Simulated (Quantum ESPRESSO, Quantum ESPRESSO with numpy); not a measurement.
# SnO2 (Cassiterite): deformation potentials from strained cells, part 2 of 2

Wanted: volume and shear deformation potentials of SnO2 (Cassiterite), with elastic constants from the same runs.

Quantum ESPRESSO 7.5; DFT LDA, scalar-relativistic, plane waves, PseudoDojo norm-conserving pseudopotentials.

So far. Step 2 (Ground state): At this level the gap is 1.13 eV on the k-mesh of the self-consistent run, which can miss the band edges. Step 3 (Effective masses): The refined gap is 1.126 eV, within a few meV of the value on the ground-state mesh.

### 9. Strained cell: along z, +1 %

bands.in

```
 &control
  verbosity = 'high'
    calculation='bands',
    prefix='x',
    outdir='./tmp',
    pseudo_dir='./pseudo',
 /
 &system
  nbnd = 34
    ibrav=0,
    nat=6,
    ntyp=2,
    ecutwfc=84.0,
    occupations='fixed',
 /
 &electrons
  diago_full_acc = .true.
  diago_thr_init = 1.0d-9
    conv_thr=1.0d-10,
    mixing_beta=0.7,
    electron_maxstep=100,
 /
 ATOMIC_SPECIES
 Sn    118.7100  Sn.upf
 O      15.9990  O.upf
CELL_PARAMETERS angstrom
     4.738000000    0.000000000    0.000000000
     0.000000000    4.738000000    0.000000000
     0.000000000    0.000000000    3.218365000
ATOMIC_POSITIONS crystal
 Sn     0.000000000   0.000000000   0.000000000
 Sn     0.500000000   0.500000000   0.500000000
 O      0.306590368   0.306590368   0.000000000
 O      0.193409632   0.806590368   0.500000000
 O      0.693409632   0.693409632   0.000000000
 O      0.806590368   0.193409632   0.500000000
K_POINTS crystal
 2
   0.000000000  0.000000000  0.000000000 1
   0.000000000  0.000000000  0.000000000 1
```

Started as:

```
$ OMP_NUM_THREADS=1 mpirun -n 4 pw.x -nk 4 -in bands.in > bands.out
```

Output:

```text
[banner, memory and clock lines left out]
Program PWSCF v.7.5

     Atomic positions and unit cell read from directory:
     ./tmp/x.save/

     Message from routine setup:
     using ibrav=0 with symmetry is DISCOURAGED, use correct ibrav instead

     Message from routine divide_et_impera:
     suboptimal parallelization: some nodes have no k-points

     G-vector sticks info

     bravais-lattice index     =            0
     lattice parameter (alat)  =       8.9535  a.u.
     unit-cell volume          =     487.5532 (a.u.)^3
     number of atoms/cell      =            6
[...]
End of band structure calculation

          k = 0.0000 0.0000 0.0000 (  6297 PWs)   bands (ev):

   -11.7401 -11.0150 -10.7499 -10.7374 -10.7374 -10.6462 -10.5968 -10.5079
   -10.5069 -10.5069  -9.4087  -7.4495  -7.4495  -5.7151   1.0406   5.1779
     5.1779   5.1968   6.1414   7.1992   7.2964   7.9604   7.9604   8.5223
[...]
21.0851  21.0851

          k = 0.0000 0.0000 0.0000 (  6297 PWs)   bands (ev):

[...]
5.1779   5.1968   6.1414   7.1992   7.2964   7.9604   7.9604   8.5223
     8.5223   9.2750  10.2410  14.9822  15.2791  15.2791  19.3458  19.3550
    21.0851  21.0851

     XML data file, pseudopotentials, collected wavefunctions
```

Run time: 4.5 s. Hardware: 4 MPI ranks of Intel Xeon at 2.70GHz, shared host; peak memory 0.15 GiB.

From the highest filled level of the list; bands 1 to 26 are filled. Levels at the listed points:

```tsv
k1	k2	k3	band 24 (eV)	band 25 (eV)	band 26 (eV)	band 27 (eV)	band 28 (eV)	band 29 (eV)
0	0	0	-0.7527	-0.7527	0	0.966	5.707	6.004
0	0	0	-0.7527	-0.7527	0	0.966	5.707	6.004
```

### 10. Ground state of the strained cell: along z, -1 %

The same strain reversed: the difference of the two runs gives the linear term.

The cell differs from the one that the last finished run ended in (c 3.218 → 3.155 Å).

relax.in

```
 &control
    calculation='relax',
    prefix='x',
    outdir='./tmp',
    pseudo_dir='./pseudo',
    tprnfor=.true.,
    tstress=.true.,
    forc_conv_thr=1.5d-04,
    etot_conv_thr=1.0d-06,
    nstep=40,
 /
 &system
    ibrav=0,
    nat=6,
    ntyp=2,
    ecutwfc=84.0,
    occupations='fixed',
    nbnd=28,
 /
 &electrons
    conv_thr=1.0d-10,
    mixing_beta=0.7,
    electron_maxstep=100,
 /
 &ions
 /
ATOMIC_SPECIES
 Sn    118.7100  Sn.upf
 O      15.9990  O.upf
CELL_PARAMETERS angstrom
     4.738000000    0.000000000    0.000000000
     0.000000000    4.738000000    0.000000000
     0.000000000    0.000000000    3.154635000
ATOMIC_POSITIONS crystal
 Sn     0.000000000   0.000000000   0.000000000
 Sn     0.500000000   0.500000000   0.500000000
 O      0.307100000   0.307100000   0.000000000
 O      0.192900000   0.807100000   0.500000000
 O      0.692900000   0.692900000   0.000000000
 O      0.807100000   0.192900000   0.500000000
K_POINTS automatic
 6 6 8 0 0 0
```

Started as:

```
$ OMP_NUM_THREADS=1 mpirun -n 4 pw.x -nk 4 -in relax.in > relax.out
```

Output:

```text
[banner, memory and clock lines left out]
Program PWSCF v.7.5

     Message from routine setup:
     using ibrav=0 with symmetry is DISCOURAGED, use correct ibrav instead

     G-vector sticks info

     bravais-lattice index     =            0
     lattice parameter (alat)  =       8.9535  a.u.
     unit-cell volume          =     477.8987 (a.u.)^3
     number of atoms/cell      =            6
     number of atomic types    =            2
     number of electrons       =        52.00
[...]
bfgs converged in   4 scf cycles and   3 bfgs steps
     (criteria: energy <  1.0E-06 Ry, force <  1.5E-04 Ry/Bohr)

     End of BFGS Geometry Optimization

     Final energy             =    -446.4889981951 Ry

     File ./tmp/x.bfgs deleted, as requested
Begin final coordinates

ATOMIC_POSITIONS (crystal)
[...]
O                0.6943552205        0.6943552205       -0.0000000000
O                0.8056447795        0.1943552205        0.5000000000
End final coordinates

     XML data file, charge density, pseudopotentials, collected wavefunctions
[key lines of the parts left out:]
!    total energy              =    -446.48899820 Ry
convergence has been achieved in   4 iterations
```

Wall time 2.8 min (4 MPI ranks); peak memory 0.15 GiB; 11 min of CPU time.

Relaxation path:

```tsv
step	energy less that of the first step (eV)	largest force (eV/Å)
1	0.0000	0.2313
2	-0.0033	0.1182
3	-0.0045	0.0009
4	-0.0045	0.0004
```

Final coordinates:

```xyz
6
Lattice="4.7380 0.0000 0.0000 0.0000 4.7380 0.0000 0.0000 0.0000 3.1546" Properties=species:S:1:pos:R:3 pbc="T T T"
Sn    0.0000    0.0000    0.0000
Sn    2.3690    2.3690    1.5773
O     1.4481    1.4481    0.0000
O     0.9209    3.8171    1.5773
O     3.2899    3.2899    0.0000
O     3.8171    0.9209    1.5773
```

The relaxation ends 0.8 meV an atom lower, with a largest force of 4.5e-4 eV/Å.

### 11. Strained cell: along z, -1 %

bands.in, as its differences from that of step 9:

```diff
@@ -28,3 +28,3 @@
      0.000000000    4.738000000    0.000000000
-     0.000000000    0.000000000    3.218365000
+     0.000000000    0.000000000    3.154635000
 ATOMIC_POSITIONS crystal
@@ -32,6 +32,6 @@
  Sn     0.500000000   0.500000000   0.500000000
- O      0.306590368   0.306590368   0.000000000
- O      0.193409632   0.806590368   0.500000000
- O      0.693409632   0.693409632   0.000000000
- O      0.806590368   0.193409632   0.500000000
+ O      0.305644780   0.305644780   0.000000000
+ O      0.194355220   0.805644780   0.500000000
+ O      0.694355220   0.694355220   0.000000000
+ O      0.805644780   0.194355220   0.500000000
 K_POINTS crystal
```

Started as:

```
$ OMP_NUM_THREADS=1 mpirun -n 4 pw.x -nk 4 -in bands.in > bands.out
```

Output:

```text
[banner, memory and clock lines left out]
Program PWSCF v.7.5

     Atomic positions and unit cell read from directory:
     ./tmp/x.save/

     Message from routine setup:
     using ibrav=0 with symmetry is DISCOURAGED, use correct ibrav instead

     Message from routine divide_et_impera:
     suboptimal parallelization: some nodes have no k-points

     G-vector sticks info

     bravais-lattice index     =            0
     lattice parameter (alat)  =       8.9535  a.u.
     unit-cell volume          =     477.8987 (a.u.)^3
     number of atoms/cell      =            6
[...]
End of band structure calculation

          k = 0.0000 0.0000 0.0000 (  6225 PWs)   bands (ev):

   -11.4970 -10.7574 -10.4292 -10.4122 -10.4122 -10.2935 -10.2534 -10.1631
   -10.1631 -10.1571  -9.2485  -7.2629  -7.2629  -5.4087   1.2180   5.3087
     5.3087   5.5645   6.3385   7.5261   7.5935   8.3157   8.3157   8.7804
[...]
21.5291  21.5291

          k = 0.0000 0.0000 0.0000 (  6225 PWs)   bands (ev):

[...]
5.3087   5.5645   6.3385   7.5261   7.5935   8.3157   8.3157   8.7804
     8.7804   9.5793  10.8234  15.6825  15.8252  15.8252  19.6612  20.0275
    21.5291  21.5291

     XML data file, pseudopotentials, collected wavefunctions
```

It took 4.6 s on 4 MPI ranks; peak memory 0.15 GiB.

From the highest filled level of the list; bands 1 to 26 are filled. Levels at the listed points:

```tsv
k1	k2	k3	band 24 (eV)	band 25 (eV)	band 26 (eV)	band 27 (eV)	band 28 (eV)	band 29 (eV)
0	0	0	-0.7989	-0.7989	0	1.244	6.103	6.246
0	0	0	-0.7989	-0.7989	0	1.244	6.103	6.246
```

### 12. Deformation potentials

Levels of different cells share no zero. Differences between bands need none; single edges are taken against the potential at the nuclei.

This step: DFT LDA, scalar-relativistic, plane waves, PseudoDojo norm-conserving pseudopotentials (Quantum ESPRESSO with numpy post-processing).

Numbers from this step:

```yaml
modulus_for_uniform_scaling_voigt: 208.3 GPa
conduction_volume_potential: -9.516 eV, from the electrostatic potential at the nuclei
valence_volume_potential: 1.716 eV, from the electrostatic potential at the nuclei
bulk_modulus: 199.4 GPa
volume_deformation_potential_of_the_gap: -11.23 eV, dE_gap/dlnV
pressure_coefficient_of_the_gap: 53 meV/GPa
```

Central differences at +-0.01; hydro per unit volume strain; mean over a degenerate set; potential at the nuclei: smooth potential under a Gaussian of 0.2 Å, mean over atoms; neither reference gives absolute potentials. Deformation, by row:

```tsv
strain	band	point	kx (Å⁻¹)	ky (Å⁻¹)	kz (Å⁻¹)	dE/d(strain), from the electrostatic potential at the nuclei (eV)	the same from the deepest semicore band (eV)	lowest branch less the mean (eV)	highest branch less the mean (eV)
hydro	conduction	Γ	0	0	0	-9.516	-	-	-
hydro	valence	Γ	0	0	0	1.716	-	-	-
zz	conduction	Γ	0	0	0	-12.6	-	-	-
zz	valence	Γ	0	0	0	1.313	-	-	-
```

One per cent more volume, by uniform scaling, moves the gap of 1.13 eV by -112 meV.

### 13. Ground state of the strained cell: along x, +1 %

A run of this session that gave no result, listed at the end.

This step: DFT LDA, scalar-relativistic, plane waves, PseudoDojo norm-conserving pseudopotentials (Quantum ESPRESSO 7.5).

The cell differs from the one that the last finished run ended in (a 4.738 → 4.785 Å, c 3.155 → 3.187 Å).

relax.in, as its differences from that of step 10:

```diff
@@ -30,5 +30,5 @@
 CELL_PARAMETERS angstrom
-     4.738000000    0.000000000    0.000000000
+     4.785380000    0.000000000    0.000000000
      0.000000000    4.738000000    0.000000000
-     0.000000000    0.000000000    3.154635000
+     0.000000000    0.000000000    3.186500000
 ATOMIC_POSITIONS crystal
```

Started as:

```
$ OMP_NUM_THREADS=1 mpirun -n 4 pw.x -nk 4 -in relax.in > relax.out
```

Output:

```text
[banner, memory and clock lines left out]
Program PWSCF v.7.5

     Message from routine setup:
     using ibrav=0 with symmetry is DISCOURAGED, use correct ibrav instead

     G-vector sticks info

     bravais-lattice index     =            0
     lattice parameter (alat)  =       9.0431  a.u.
     unit-cell volume          =     487.5532 (a.u.)^3
     number of atoms/cell      =            6
     number of atomic types    =            2
     number of electrons       =        52.00
     number of Kohn-Sham states=           28
     kinetic-energy cutoff     =      84.0000  Ry
     charge density cutoff     =     336.0000  Ry
     scf convergence threshold =      1.0E-10
     mixing beta               =       0.7000
     number of iterations used =            8  plain     mixing
     energy convergence thresh.=      1.0E-06
     force convergence thresh. =      1.5E-04
     Exchange-correlation= SLA  PW   NOGX NOGC
                           (   1   4   0   0   0   0   0)
     nstep                     =           40

     celldm(1)=   9.043058  celldm(2)=   0.000000  celldm(3)=   0.000000
     celldm(4)=   0.000000  celldm(5)=   0.000000  celldm(6)=   0.000000

     crystal axes: (cart. coord. in units of alat)
               a(1) = (   1.000000   0.000000   0.000000 )
               a(2) = (   0.000000   0.990099   0.000000 )
               a(3) = (   0.000000   0.000000   0.665882 )

     reciprocal axes: (cart. coord. in units 2 pi/alat)
               b(1) = (  1.000000  0.000000  0.000000 )
               b(2) = (  0.000000  1.010000  0.000000 )
               b(3) = (  0.000000  0.000000  1.501767 )

     PseudoPot. # 1 for Sn read from file:
     ./pseudo/Sn.upf
     Pseudo is Norm-conserving + core correction, Zval = 14.0
     Using radial grid of 1608 points,  6 beta functions with:
                l(1) =   0
                l(2) =   0
                l(3) =   1
[...]
PseudoPot. # 2 for O  read from file:
     ./pseudo/O.upf
     Pseudo is Norm-conserving + core correction, Zval =  6.0
     Using radial grid of  926 points,  5 beta functions with:
[...]
l(4) =   1
                l(5) =   2

     atomic species   valence    mass     pseudopotential
     Sn               14.00   118.71000     Sn( 1.00)
     O                 6.00    15.99900     O ( 1.00)

      8 Sym. Ops., with inversion, found ( 4 have fractional translation)

   Cartesian axes

     site n.     atom                  positions (alat units)
         1        Sn     tau(   1) = (   0.0000000   0.0000000   0.0000000  )
         2        Sn     tau(   2) = (   0.5000000   0.4950495   0.3329412  )
         3        O      tau(   3) = (   0.3071000   0.3040594   0.0000000  )
         4        O      tau(   4) = (   0.1929000   0.7991089   0.3329412  )
[...]
k = 0.3333-0.5050 0.3754 (  6330 PWs)   bands (ev):

[...]
k = 0.3333-0.5050 0.5632 (  6344 PWs)   bands (ev):

[...]
k = 0.3333-0.5050-0.7509 (  6360 PWs)   bands (ev):

[...]
k =-0.5000 0.1683-0.7509 (  6348 PWs)   bands (ev):

[...]
k =-0.5000 0.3367 0.3754 (  6334 PWs)   bands (ev):

[...]
k =-0.5000 0.3367 0.5632 (  6336 PWs)   bands (ev):

[...]
k =-0.5000 0.3367-0.7509 (  6352 PWs)   bands (ev):

[...]
k =-0.5000-0.5050 0.3754 (  6328 PWs)   bands (ev):

[...]
k =-0.5000-0.5050 0.5632 (  6336 PWs)   bands (ev):

[...]
8.4318   8.4318  13.9345  13.9345

          k =-0.5000-0.5050-0.7509 (  6368 PWs)   bands (ev):

[...]
-10.5041 -10.5041  -7.4738  -7.4738  -6.0915  -6.0915   1.1321   1.1321
     4.1674   4.1674   6.6261   6.6261   6.7726   6.7726   8.2988   8.2988
     8.4447   8.4447  13.8056  13.8056

     highest occupied, lowest unoccupied level (ev):     9.2722   10.2794

!    total energy              =    -446.48916049 Ry
     estimated scf accuracy    <          1.1E-13 Ry

     The total energy is the sum of the following terms:
     one-electron contribution =    -118.42393251 Ry
     hartree contribution      =      98.61741990 Ry
     xc contribution           =    -120.32292302 Ry
     ewald contribution        =    -306.35972485 Ry

     convergence has been achieved in   6 iterations

     Forces acting on atoms (cartesian axes, Ry/au):

[...]
atom    5 type  2   force =    -0.00033734   -0.00011436    0.00000000
     atom    6 type  2   force =     0.00033734   -0.00011436    0.00000000

     Total force =     0.000712     Total SCF correction =     0.000001

     Computing stress (Cartesian axis) and pressure

          total   stress  (Ry/bohr**3)                   (kbar)     P=      -23.26
[...]
0.00000000  -0.00016891   0.00000000            0.00      -24.85        0.00
   0.00000000   0.00000000  -0.00008349            0.00        0.00      -12.28

     Energy error            =      1.4E-06 Ry
     Gradient error          =      3.4E-04 Ry/Bohr

     number of scf cycles    =   9
     number of bfgs steps    =   8

     energy             old  =    -446.4891591004 Ry
     energy             new  =    -446.4891604863 Ry

     CASE: energy            _new < energy            _old

     new trust radius        =       0.0031622001 bohr
     new conv_thr            =            1.4E-12 Ry

ATOMIC_POSITIONS (crystal)
[...]
O                0.6930126957        0.6945506716       -0.0000000000
O                0.8069873043        0.1945506716        0.5000000000

     Writing config-only to output data dir ./tmp/x.save/ :
     XML data file
     NEW-OLD atomic charge density approx. for the potential

     per-process dynamical memory:   103.8 Mb

     Self-consistent Calculation

     iteration #  1     ecut=    84.00 Ry     beta= 0.70
     Davidson diagonalization with overlap
     ethr =  1.00E-06,  avg # of iterations =  3.2

     Threshold (ethr) on eigenvalues was too large:
     Diagonalizing with lowered threshold

     Davidson diagonalization with overlap
```

Run time: 10 min. Hardware: 4 MPI ranks; peak memory 0.15 GiB.

The run was cut off at the time limit before the relaxation met all its tests.

### 14. Summary of results

| Item | Value |
| --- | --- |
| modulus for uniform scaling (Voigt) | 208.3 GPa |
| conduction volume potential | -9.516 eV, from the electrostatic potential at the nuclei |
| valence volume potential | 1.716 eV, from the electrostatic potential at the nuclei |
| bulk modulus | 199.4 GPa |
| volume deformation potential of the gap | -11.23 eV, dE_gap/dlnV |
| pressure coefficient of the gap | 53 meV/GPa |

What this shows: The gap changes by -11.23 eV per unit of uniform volume strain, and by 53 meV per GPa of hydrostatic pressure. Uniform shrinking of the cell opens the gap. Differences between bands need no reference. Shifts of a single edge depend on the reference, and the one used here is not absolute. Spin–orbit coupling is left out, which can shift and split bands of the heavier elements. Below cubic symmetry pressure strains the axes unequally, so the pressure coefficient is built from the potentials along the axes and differs from −a/B.

[Launcher and loader lines and one remark on files are left out of these logs.]

[Logs are printed without paths, hosts, clocks, repeated set-up lines and the standing remarks that a program may print on its own settings, such as how far it seeks lower states.]

[Hosts, paths, dates, database ids (printed as entryN), source tags and the programs' standing remarks are cut or masked in the printed files.]
